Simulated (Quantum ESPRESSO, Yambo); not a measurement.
# MoSe2 (P6_3/mmc): G0W0 with Yambo, start to end, part 3 of 3

Aim: the G0W0 gap of MoSe2 (P6_3/mmc) on PBE, step by step.

Quantum ESPRESSO 7.5 and Yambo 5.3.0; PBE and many-body steps on it, plane waves. Known limits of the many-body steps: not at the basis limit; no spin-orbit coupling; coarse k mesh.

So far. Step 3 (Bands along the symmetry lines): The gap is 0.843 eV, as in the run before at this level. Step 4 (Empty states on the mesh, 6×6×1 mesh, 296 bands): On this mesh the gap is 0.843 eV.

The database entry behind the starting cell has ideal inner coordinates that were not refined, so it need not match the best structure at ambient conditions.

**5. Conversion and set-up**

This step: Yambo 5.3.0; conversion and set-up on PBE, plane waves, norm-conserving pseudopotentials.

The states are converted to the many-body program's format and the q mesh is built.

Launch:

```console
> (cd o/x.save; p2y > p2y.log; mv SAVE ../..); yambo > setup.log
```

What it wrote:

```text
 Yambo, version 5.3.0

 [02] CORE Variables Setup
 =========================

  [02.01] Unit cells
  ==================

  Cell kind             :  HCP
  Atoms in the cell     :  Mo  Se
  number of Mo atoms    :  2
  number of Se atoms    :   4

  List of atomic masses
  Mass of Mo    :  95.95000
  Mass of Se    :  78.97100

  List of atomic coordinates    : [cc]
  Mo1       : -0.31067E-09   3.5873       6.0944      order 1
  Mo2       :   3.10671   1.79366  18.28310  order 2
  Se1       : -0.31067E-09   3.5873       15.120      order 3
  Se2       :  3.106710  1.793660  2.931032  order 4
  Se3       : -0.31067E-09   3.5873       21.446      order 5
  Se4       :  3.106710  1.793660  9.257701  order 6

  Alat factors          :   6.21342   5.38098  24.37747 [a.u.]
  Direct lattice volume :  815.0431 [a.u.]
  Direct lattice vectors:  A[ 1 ]  A[ 2 ]  A[ 3 ]
   A[ 1 ]:  1.000000  0.000000  0.000000  [iru]
   6.213419  0.000000  0.000000  [cc]
   A[ 2 ]: -0.500000  1.000000  0.000000  [iru]
  -3.106710  5.380979  0.000000  [cc]
   A[ 3 ]:  0.000000  0.000000  1.000000  [iru]
    0.00000   0.00000  24.37747  [cc]

  Recip. lattice volume :  0.304340 [a.u.]
  Recip. lattice vectors:  B[ 1 ]  B[ 2 ]  B[ 3 ]
   B[ 1 ]:  1.000000  0.500000  0.000000  [iku]
   1.011228  0.583833 -0.000000  [cc]
   B[ 2 ]:  0.000000  1.000000  0.000000  [iku]
   0.000000  1.167666  0.000000  [cc]
   B[ 3 ]:  0.000000  0.000000  1.000000  [iku]
   0.000000 -0.000000  0.257746  [cc]

  [02.02] Symmetries
  ==================

  Inversion symmetry    : yes
  Spatial inversion     : yes
  Inversion index       :   7
  K-space Time-reversal : no
  Magnetic symmetries   : no
  Group table correct   : yes
  Symmetries units      :  [cc]

   [S  1]:   1.0000       0.0000       0.0000     -0.21799E-16   1.0000       0.0000       0.0000       0.0000       1.0000
   [S  2]:   1.0000       0.0000       0.0000     -0.21799E-16  -1.0000       0.0000       0.0000       0.0000      -1.0000
   [S  3]: -0.500000  0.866025  0.000000 -0.866025 -0.500000  0.000000  0.000000  0.000000  1.000000
[...]
[S 11]:  0.500000  0.866025  0.000000  0.866025 -0.500000  0.000000  0.000000  0.000000  1.000000
   [S 12]:  0.500000 -0.866025  0.000000 -0.866025 -0.500000  0.000000  0.000000  0.000000  1.000000

  [02.03] Reciprocal space
  ========================

  nG shells         :   5308
  nG charge         :  116841
  nG WFs            :  17445
  nC WFs            :  14634
  G-vecs. in first 80 shells:  [ Number ]
     1    3    5    7    9   15   27   39   41
    53   55   67   79   81   93   99  111  113
   125  137  149  161  163  169  181  193  205
[...]
799   811   823   835   859   871   877   889
  ...
  Shell energy in first 80 shells:  [ mHa ]
[...]
WF components:  14561
  K [3]          [rlu]:  0.000000  0.333333  0.000000
         WF components:  14586
  K [4]          [rlu]:  0.000000 -0.500000  0.000000
         WF components:  14632
  K [5]          [rlu]:  0.166667  0.166667  0.000000
         WF components:  14576
  K [6]          [rlu]:  0.166667  0.333333  0.000000
         WF components:  14634
  K [7]          [rlu]:  0.333333  0.333333  0.000000
         WF components:  14634

  [02.05] Energies & Occupations
  ==============================

  [X] === General ===
  [X] Electronic Temperature                        :  0.000000  0.000000 [eV K]
  [X] Bosonic    Temperature                        :  0.000000  0.000000 [eV K]
  [X] Finite Temperature mode                       : no
  [X] El. density                                   :  0.10267E+25 [cm-3]
  [X] Fermi Level                                   :  13.56666 [eV]

  [X] === Gaps and Widths ===
  [X] Conduction Band Min                           :  0.843366 [eV]
  [X] Valence Band Max                              :  0.000000 [eV]
  [X] Filled Bands                                  :   62
  [X] Empty Bands                                   :   63  296
  [X] Direct Gap                                    :  1.441690 [eV]
  [X] Direct Gap localized at k                     :   7
  [X] Indirect Gap                                  :  0.843366 [eV]
  [X] Indirect Gap between kpts                     :   1   5
  [X] Last valence band width                       :  1.264845 [eV]
  [X] 1st conduction band width                     :  1.650039 [eV]

  E @ K [1]:  [eV]
  -208.1150 -208.1150 -208.1150 -208.1150 -147.6137 -147.6137 -147.6136 -147.6136
[...]
[... 4 further rows ...]
[...]
occ @ K [1]
[...]
[... 4 further rows ...]
[...]
E @ K [2]:  [eV]
[...]
[... 4 further rows ...]
[...]
occ @ K [2]
[...]
E @ K [3]:  [eV]
[...]
occ @ K [3]
[...]
E @ K [4]:  [eV]
[...]
occ @ K [4]
[...]
E @ K [5]:  [eV]
[...]
occ @ K [5]
[...]
E @ K [6]:  [eV]
[...]
occ @ K [6]
[...]
E @ K [7]:  [eV]
[...]
[... 4 further rows ...]
[...]
occ @ K [7]
[...]
[... 4 further rows ...]
   0.000000  0.000000  0.000000  0.000000  0.000000  0.000000  0.000000  0.000000
   0.000000  0.000000  0.000000  0.000000  0.000000  0.000000  0.000000  0.000000

 [03] Transferred momenta grid and indexing
 ==========================================

 IBZ Q-points                                      :   7
 BZ  Q-points                                      :   36

 K/Q-points units:
 rlu = crystal or reduced units; cc = cartesian coordinates; iku = interal k-units

 Q [1]          [rlu]:  0.000000  0.000000  0.000000
 Q [2]          [rlu]: -0.41951E-17  0.16667       0.0000
 Q [3]          [rlu]: -0.83903E-17  0.33333       0.0000
 Q [4]          [rlu]:  0.12585E-16 -0.50000       0.0000
 Q [5]          [rlu]:  0.166667  0.166667  0.000000
 Q [6]          [rlu]:  0.166667  0.333333  0.000000
 Q [7]          [rlu]:  0.333333  0.333333  0.000000

  [03.01] X indexes
  =================

   [03.01.01] Sigma indexes
   ========================

 [06] Game Over & Game summary
```

**6. Screening and self-energy, 6×6×1 mesh, 296 bands, screening to 149.7 eV**

G0W0 replaces the xc potential by the self-energy, built once from these orbitals. Only a window of levels is corrected, while the sums run over the empty bands that the input names.

This step: G0W0 on PBE, plane waves, norm-conserving pseudopotentials.

gw3.in reads:

```
HF_and_locXC
gw0
dyson
ppa
em1d
rim_cut
RandQpts= 1000000
RandGvec= 1 RL
EXXRLvcs= 104 Ry
VXCRLvcs= 416 Ry
Chimod= "HARTREE"
% BndsRnXp
 1 | 296 |
%
NGsBlkXp= 11 Ry
% LongDrXp
 1 | 1 | 1 |
%
% GbndRnge
 1 | 296 |
%
DysSolver= "n"
ExtendOut
PPAPntXp= 27.21138 eV
% QPkrange
 1 | 1 | 61 | 64 |
 5 | 5 | 61 | 64 |
 7 | 7 | 61 | 64 |
%
```

Launch:

```console
> OMP_NUM_THREADS=2 mpirun -n 2 yambo -F gw3.in -J gw3 -C gw3 > gw3.log
```

What it wrote:

```text
 Yambo, version 5.3.0

 [02] CORE Variables Setup
 =========================

  [... cell, symmetries and grids as in the set-up ...]

  [02.05] Energies & Occupations
  ==============================

  [X] === General ===
  [X] Electronic Temperature                        :  0.000000  0.000000 [eV K]
  [X] Bosonic    Temperature                        :  0.000000  0.000000 [eV K]
  [X] Finite Temperature mode                       : no
  [X] El. density                                   :  0.10267E+25 [cm-3]
  [X] Fermi Level                                   :  13.56666 [eV]

  [X] === Gaps and Widths ===
  [X] Conduction Band Min                           :  0.843366 [eV]
  [X] Valence Band Max                              :  0.000000 [eV]
  [X] Filled Bands                                  :   62
  [X] Empty Bands                                   :   63  296
  [X] Direct Gap                                    :  1.441690 [eV]
  [X] Direct Gap localized at k                     :   7
  [X] Indirect Gap                                  :  0.843366 [eV]
  [X] Indirect Gap between kpts                     :   1   5
  [X] Last valence band width                       :  1.264845 [eV]
  [X] 1st conduction band width                     :  1.650039 [eV]

 [03] Transferred momenta grid and indexing
 ==========================================

 IBZ Q-points                                      :   7
 BZ  Q-points                                      :   36

 K/Q-points units:
 rlu = crystal or reduced units; cc = cartesian coordinates; iku = interal k-units

 Q [1]          [rlu]:  0.000000  0.000000  0.000000
 Q [2]          [rlu]: -0.41951E-17  0.16667       0.0000
 Q [3]          [rlu]: -0.83903E-17  0.33333       0.0000
 Q [4]          [rlu]:  0.12585E-16 -0.50000       0.0000
 Q [5]          [rlu]:  0.166667  0.166667  0.000000
 Q [6]          [rlu]:  0.166667  0.333333  0.000000
 Q [7]          [rlu]:  0.333333  0.333333  0.000000

 [04] Coloumb potential Random Integration (RIM)
 ===============================================

  [04.01] RIM initialization
  ==========================

  * Diagonal components only detected *

  8 x (sBL volume)        :  0.067631 [a.u.]
  sBZ random points       :  1000000
  Points outside the sBZ  :   7993074
  RL volume               :  0.304340 [a.u.]
  Integrated volume       :  0.304604 [a.u.]

  [04.02] RIM integrals
  =====================

  Gamma point sphere radius             :  0.073904 [a.u.]
  Points outside the sphere             :   799512
  [Int_sBZ(q=0) 1/q^2]*(Vol_sBZ)^(-1/3) =:  7.606587
                                 should be <:  7.795600

  Summary of Coulomb integrals for non-metallic bands |Q|[au] RIM/Bare

  Q [1] 0.100000E-4 0.975754 * Q [2] 0.194611 0.982165
  Q [5] 0.337076 0.996521 * Q [3] 0.389222 0.997663
  Q [6] 0.514892 0.999189 * Q [4] 0.583833 1.000158
  Q [7] 0.674152 0.999910

 [05] Dipoles
 ============

  [05.01] Setup: observables and procedures
  =========================================

  [WARNING] [x,Vnl] slows the Dipoles computation. To neglect it rename the ns.kb_pp file

 [06] Dynamic Dielectric Matrix (PPA)
 ====================================

 [WR./gw3//ndb.pp]---------------------------------------------------------------
  Brillouin Zone Q/K grids (IBZ/BZ)                :    7   36    7   36
  RL vectors                                       :  17459 [WF]
  Coulomb cutoff potential                         : none
  Electronic Temperature                           :  0.000000 [K]
  Bosonic    Temperature                           :  0.000000 [K]
  PPA    diel. fun.  energies                      : Perdew, Burke & Ernzerhof(X)+Perdew, Burke & Ernzerhof(C)
  wavefunctions                                    : Perdew, Burke & Ernzerhof(X)+Perdew, Burke & Ernzerhof(C)
  Global Gauge                                     : length
  X matrix size                                    :   547
  X band range                                     :    1  296
  X e/h energy range                               : -1.000000 -1.000000 [eV]
  X Time ordering                                  : R
  X Hxc Kernel                                     : HARTREE
  X Drude frequency                                :  0.000000  0.000000
  X poles                                          :  100.0000 [o/o]
  RL vectors in the sum                            :  17459
  [r,Vnl] included                                 : yes
  Field direction                                  :  0.577350E-5  0.577350E-5  0.577350E-5
  BZ energy Double Grid                            : no
  BZ energy DbGd points                            : 0
  BZ Q point size factor                           : -1.000000
  X Optical Averaged directions                    : none

 [07] Local Exchange-Correlation + Non-Local Fock
 ================================================

 [VXC] Plane waves :  116841
 [EXS] Plane waves :  14605

 QP @ state[ 1 ] K range:  1  1
 QP @ state[ 1 ] b range:   61   64
 QP @ state[ 2 ] K range:   5   5
 QP @ state[ 2 ] b range:   61   64
 QP @ state[ 3 ] K range:   7   7
 QP @ state[ 3 ] b range:   61   64

 [xc] Functional : Perdew, Burke & Ernzerhof(X)+Perdew, Burke & Ernzerhof(C)
 [xc] LIBXC used to calculate xc functional
  PP Number of Atomic Species                      :  2
  NLCC RL compoments                               :  116841
  PP Number of Atomic Species                      :  2
  NLCC RL compoments                               :  116841

 [xc] E_xc :  -116.8594 [Ha]
      E_xc :  -233.7189 [Ry]

  Local XC kind (lXC) : Perdew, Burke & Ernzerhof(X)+Perdew, Burke & Ernzerhof(C)
  Non-Local XC kind (nlXC) : Hartree-Fock

  Corrections @ K [1] :  [eV]
 <61|nlXC|61> = -16.73425 -0.10329E-16 <61|lXC|61> = -14.87751  0.18882E-15
 <62|nlXC|62> = -17.22304 -0.21239E-17 <62|lXC|62> = -16.92779 -0.18882E-15
 <63|nlXC|63> = -12.13753 -0.14744E-17 <63|lXC|63> = -16.45564 -0.18882E-15
 <64|nlXC|64> = -12.13746  0.17723E-17 <64|lXC|64> = -16.45564  0.37763E-15

  Corrections @ K [5] :  [eV]
 <61|nlXC|61> = -17.35795 -0.52183E-17 <61|lXC|61> = -16.40610 -0.12451E-24
 <62|nlXC|62> = -17.48461 -0.97887E-17 <62|lXC|62> = -16.48916  0.94408E-16
 <63|nlXC|63> = -11.57917 -0.70298E-18 <63|lXC|63> = -15.48446 -0.23602E-16
 <64|nlXC|64> = -12.30432  0.26995E-17 <64|lXC|64> = -16.69759 -0.18882E-15

  Corrections @ K [7] :  [eV]
 <61|nlXC|61> = -16.33406 -0.17307E-16 <61|lXC|61> = -16.07369  0.76707E-16
 <62|nlXC|62> = -16.81087  0.22798E-17 <62|lXC|62> = -16.65267  0.23602E-16
 <63|nlXC|63> = -13.34936 -0.31432E-18 <63|lXC|63> = -17.61159  0.18882E-15
 <64|nlXC|64> = -13.34936 -0.22794E-17 <64|lXC|64> = -17.61159  0.56645E-15

  [07.01] Hartree-Fock occupations report
  =======================================

  [Hartree-Fock] === General ===
  [Hartree-Fock] Electronic Temperature             :  0.000000  0.000000 [eV K]
  [Hartree-Fock] Bosonic    Temperature             :  0.000000  0.000000 [eV K]
  [Hartree-Fock] Finite Temperature mode            : no
  [Hartree-Fock] El. density                        :  0.10267E+25 [cm-3]
  [Hartree-Fock] Fermi Level                        :  13.56666 [eV]

  [Hartree-Fock] === Gaps and Widths ===
  [Hartree-Fock] Conduction Band Min                :  1.272962 [eV]
  [Hartree-Fock] Valence Band Max                   : -0.295258 [eV]
  [Hartree-Fock] Filled Bands                       :   62
  [Hartree-Fock] Empty Bands                        :   63  296
  [Hartree-Fock] Direct Gap                         :  1.954111 [eV]
  [Hartree-Fock] Direct Gap localized at k          :   6
  [Hartree-Fock] Indirect Gap                       :  1.568220 [eV]
  [Hartree-Fock] Indirect Gap between kpts          :   1   6
  [Hartree-Fock] Last valence band width            :  1.766932 [eV]
  [Hartree-Fock] 1st conduction band width          :  5.538558 [eV]

 [08] Dyson equation: Newton solver
 ==================================

  [08.01] G0W0 (W PPA)
  ====================

  [  GW  ] Bands range     :    1  296
  [GW/PPA] G damping       :  0.100000 [eV]

  QP @ state[ 1 ] K range:  1  1
  QP @ state[ 1 ] b range:   61   64
  QP @ state[ 2 ] K range:   5   5
  QP @ state[ 2 ] b range:   61   64
  QP @ state[ 3 ] K range:   7   7
  QP @ state[ 3 ] b range:   61   64

   Sc/G bands                                       :    1  296
   Sc/G damping                                     :  0.100000 ev
   Sc bands terminator                              : no
   Sx RL components                                 :  14605

   QP @ state[ 1 ] K range                          :  1  1
   QP @ state[ 1 ] b range                          :   61   64
   QP @ state[ 2 ] K range                          :   5   5
   QP @ state[ 2 ] b range                          :   61   64
   QP @ state[ 3 ] K range                          :   7   7
   QP @ state[ 3 ] b range                          :   61   64
   GF energies kind                                 : Perdew, Burke & Ernzerhof(X)+Perdew, Burke & Ernzerhof(C)
   GF WF`s kind                                     : Perdew, Burke & Ernzerhof(X)+Perdew, Burke & Ernzerhof(C)
   Xs energies kind                                 : Perdew, Burke & Ernzerhof(X)+Perdew, Burke & Ernzerhof(C)
   Xs WF`s kind                                     : Perdew, Burke & Ernzerhof(X)+Perdew, Burke & Ernzerhof(C)

 [11] Game Over & Game summary
```

This step gave:

```
G0W0 gap on the points computed              : 1.094 eV
starting gap on the mesh                     : 0.8434 eV
k of the valence top                         : 0, 0, 0
k of the conduction bottom                   : 0.1667, 0.1667, 0
least direct G0W0 gap on the computed points : 1.866 eV
Z at the valence top                         : 0.7812
Z at the conduction bottom                   : 0.7887
```

The gap on the mesh goes from 0.84 eV to 1.09 eV, a correction of +0.25 eV.

Limits: finite bands, cutoff and mesh; no spin-orbit coupling; coarse k mesh. v1 is the top filled band, c1 the lowest empty one. Levels before and after the correction, in eV, zero at the valence-band top of each column:

```csv
,conduction bottom,valence top
Kohn-Sham,0.84,0.00
G0W0,1.09,0.00
```

```csv
,level,energy (eV)
Kohn-Sham,Γ v2,-0.758
Kohn-Sham,Γ v1,0.000
Kohn-Sham,Γ c1-c2,2.493
Kohn-Sham,(0.167 0.167 0) v2,-1.121
Kohn-Sham,(0.167 0.167 0) v1,-1.067
Kohn-Sham,(0.167 0.167 0) c1,0.843
Kohn-Sham,(0.167 0.167 0) c2,1.708
G0W0,Γ v2,-1.163
G0W0,Γ v1,0.000
G0W0,Γ c1-c2,2.840
G0W0,(0.167 0.167 0) v2,-1.148
G0W0,(0.167 0.167 0) v1,-1.111
G0W0,(0.167 0.167 0) c1,1.094
G0W0,(0.167 0.167 0) c2,2.075
```

**7. Where the time went**

Times are wall times on the hardware named with each run, good to a factor of about two.

```csv
step,time,memory (GiB)
ground state,87 s,1
bands along the symmetry lines,71 s,0.76
empty states on the mesh,93 s,1.8
```

**8. What came out**

| Quantity | Value |
| --- | --- |
| PBE gap | 0.84 eV, indirect |
| G0W0 gap on the mesh | 1.09 eV |
| GW settings | 6×6×1 mesh, 296 bands, screening to 149.7 eV, Godby-Needs plasmon pole |
| known limits | not at the basis limit; no spin-orbit coupling; coarse k mesh |

What this shows: G0W0 moves the gap on the mesh from 0.84 eV to 1.09 eV (+0.25 eV), with Z of 0.78 and 0.79 at the edges. Only 3 of the mesh's irreducible points were corrected, so a valley elsewhere could overtake. The dearest step here is «screening and self-energy». Bands and cutoff are finite, so the gap is not at the basis limit. The miss can reach some tenths of an eV and take either sign; the mesh is an error of its own. In the G0W0 run levels were corrected at 3 k points alone, so a gap called «on the mesh» is the least over those, and an edge elsewhere would be missed. The 6×6×1 mesh is coarse for this cell, which bears on the long-range parts of exchange and screening. The many-body steps are scalar-relativistic: spin-orbit coupling is not in them.

[Paths, hosts, dates, memory and timing lines, banners, echoed tables and standing remarks are left out of the program output.]

[Logs are printed without paths, hosts, clocks, repeated set-up lines and the standing remarks that a program may print on its own settings, such as how far it seeks lower states.]

[Runs of the session that timed out or met a known fault of the program may be left out.]

[Hosts, paths, dates, database ids (printed as entryN), source tags and the programs' standing remarks are cut or masked in the printed files.]
